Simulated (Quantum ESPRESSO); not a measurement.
# O K edge of the forms of RbHO

How far does the O K near-edge structure depend on which form of RbHO is probed?

Each spectrum comes from a core-hole supercell calculation (Quantum ESPRESSO XSpectra, LDA, full core hole (charged cell), supercells with 5.8 to 5.9 Å between holes, Lorentzian half width 0.4 eV up to 4 eV, rising linearly to 1.75 eV at 25 eV (folded afterwards from narrower runs)). Logs are left out.

## (1) The absorbers

| crystal | absorber's surroundings | own zero (eV) | rising edge (eV) | first and strongest maxima up to 24 eV above its own zero, eV (height) |
| --- | --- | --- | --- | --- |
| RbHO (Cmc2_1) | 1 H at 0.98 Å, 3 Rb at 2.85 to 2.90 Å, 2 Rb at 3.04 Å and 2 Rb at 3.28 Å (8-fold, site symmetry m) | 525.8 | 527.1 | 2.7 eV (2.16), 5.3 eV (1.90), 15.7 eV (0.75) and 21.7 eV (0.80) |
| RbHO (P2_1/m) | 1 H at 0.97 Å, 1 Rb at 2.78 Å, 4 Rb at 2.91 to 3.02 Å and 1 Rb at 3.31 Å (7-fold, site symmetry m) | 525.6 | 526.0 | 1.3 eV (1.72), 3.1 eV (1.64), 5.8 eV (1.49) and 8.5 eV (1.10) |

Volume per atom: 15.56 Å³ (Cmc2_1) and 16.68 Å³ (P2_1/m).

The rising edge is the photon energy at which the scaled intensity first reaches 0.6 (total-energy differences plus the lowest empty eigenvalue of the charged cell, less 8.8 eV, the free-atom term for the hole's spin); it carries a common error. In the free atom LDA prices this hole about 4 eV below PBE, which is itself good to a few eV.

## (2) The spectra

Energy from 525.6 eV, the lowest zero; each curve has a mean of 1 over its first 20 eV:

| E (eV) | RbHO Cmc2_1 | RbHO P2_1/m |
| --- | --- | --- |
| -2.00 | 0.06 | 0.08 |
| -1.25 | 0.08 | 0.12 |
| -0.50 | 0.11 | 0.19 |
| 0.25 | 0.17 | 0.47 |
| 1.00 | 0.35 | 1.43 |
| 1.75 | 0.75 | 1.14 |
| 2.50 | 1.66 | 1.48 |
| 3.25 | 2.04 | 1.63 |
| 4.00 | 1.82 | 1.38 |
| 4.75 | 1.73 | 1.08 |
| 5.50 | 1.90 | 1.40 |
| 6.25 | 1.71 | 1.36 |
| 7.00 | 1.37 | 1.14 |
| 7.75 | 1.20 | 1.03 |
| 8.50 | 1.07 | 1.10 |
| 9.25 | 0.92 | 0.95 |
| 10.00 | 0.74 | 0.81 |
| 10.75 | 0.66 | 0.78 |
| 11.50 | 0.65 | 0.79 |
| 12.25 | 0.66 | 0.80 |
| 13.00 | 0.68 | 0.80 |
| 13.75 | 0.68 | 0.81 |
| 14.50 | 0.68 | 0.86 |
| 15.25 | 0.72 | 0.93 |
| 16.00 | 0.75 | 0.93 |
| 16.75 | 0.73 | 0.86 |
| 17.50 | 0.71 | 0.79 |
| 18.25 | 0.70 | 0.73 |
| 19.00 | 0.72 | 0.70 |
| 19.75 | 0.75 | 0.69 |
| 20.50 | 0.78 | 0.69 |
| 21.25 | 0.80 | 0.69 |
| 22.00 | 0.80 | 0.70 |
| 22.75 | 0.79 | 0.70 |
| 23.50 | 0.77 | 0.69 |
| 24.25 | 0.75 | 0.67 |
| 25.00 | 0.73 | 0.66 |
| 25.75 | 0.72 | 0.64 |
| 26.50 | 0.72 | 0.63 |
| 27.25 | 0.71 | 0.61 |
| 28.00 | 0.70 | 0.60 |
| 28.75 | 0.68 | 0.58 |
| 29.50 | 0.66 | 0.57 |
| 30.25 | 0.64 | 0.55 |
| 31.00 | 0.61 | 0.54 |
| 31.75 | 0.60 | 0.53 |

## (3) Reading

After the best relative shift (up to 4 eV allowed) the shapes differ by 27 % r.m.s. (of the curve's own r.m.s. level). Between 0 and 20 eV on the axis shown, they part most near 1.2 eV, where RbHO (P2_1/m) is higher by 1.2. The rising edges span 1.1 eV, lowest for RbHO (P2_1/m). The computed edges of the forms differ. How much of a difference is left by the finite cells wasn't tested for these crystals. A K edge sees empty p states on the absorber.

 Lifetime broadening is put in by hand, and intensities beyond about 20 eV depend on it. All cells keep the holes under 6.5 Å apart, so shapes are probably not fully converged. The structures are entries of the Materials Project (computed), used as given.

Measured cost of this study's runs, whether or not they are used above (LDA, RbHO), on shared hosts:

| program | run | atoms | k-mesh | cutoff | core hole | hardware | runs | wall time |
| --- | --- | --- | --- | --- | --- | --- | --- | --- |
| Quantum ESPRESSO's pw.x | SCF | 6 | 7×7×5 | 50 Ry | – | 4 MPI ranks of Arm Neoverse V2 | 1 | 32 s |
| Quantum ESPRESSO's pw.x | SCF | 12 | 3×3×3 | 50 Ry | – | 4 MPI ranks of Arm Neoverse V2 | 1 | 42 s |
| Quantum ESPRESSO's ld1.x | pseudopotential | 12 | – | – | FCH | 1 thread of Arm Neoverse V2 | 2 | 0.62 to 0.69 s each |
| Quantum ESPRESSO's pw.x | SCF | 12 | 3×3×3 | 50 Ry | FCH | 4 MPI ranks of Arm Neoverse V2 | 1 | 27 s |
| Quantum ESPRESSO's xspectra.x | absorption spectrum | 12 | 4×4×4 | 50 Ry | FCH | 4 MPI ranks of Arm Neoverse V2 | 2 | 2.2 to 2.3 min each |
| Quantum ESPRESSO's pw.x | SCF | 12 | 3×3×3 | 50 Ry | XCH | 4 MPI ranks of Arm Neoverse V2 | 1 | 32 s |
| Quantum ESPRESSO's pw.x | SCF | 6 | 7×7×6 | 50 Ry | – | 4 MPI ranks of Arm Neoverse V2 | 1 | 44 s |
| Quantum ESPRESSO's pw.x | SCF | 12 | 4×3×3 | 50 Ry | – | 4 MPI ranks of Arm Neoverse V2 | 1 | 55 s |
| Quantum ESPRESSO's pw.x | SCF | 12 | 4×3×3 | 50 Ry | FCH | 4 MPI ranks of Arm Neoverse V2 | 1 | 44 s |

Each time is that of one step. Some steps read the files of earlier runs, which need not all be listed here.

[Hosts, paths, dates, database ids (printed as entryN), source tags and the programs' standing remarks are cut or masked in the printed files.]

[This study's Quantum ESPRESSO runs used version 7.5.]
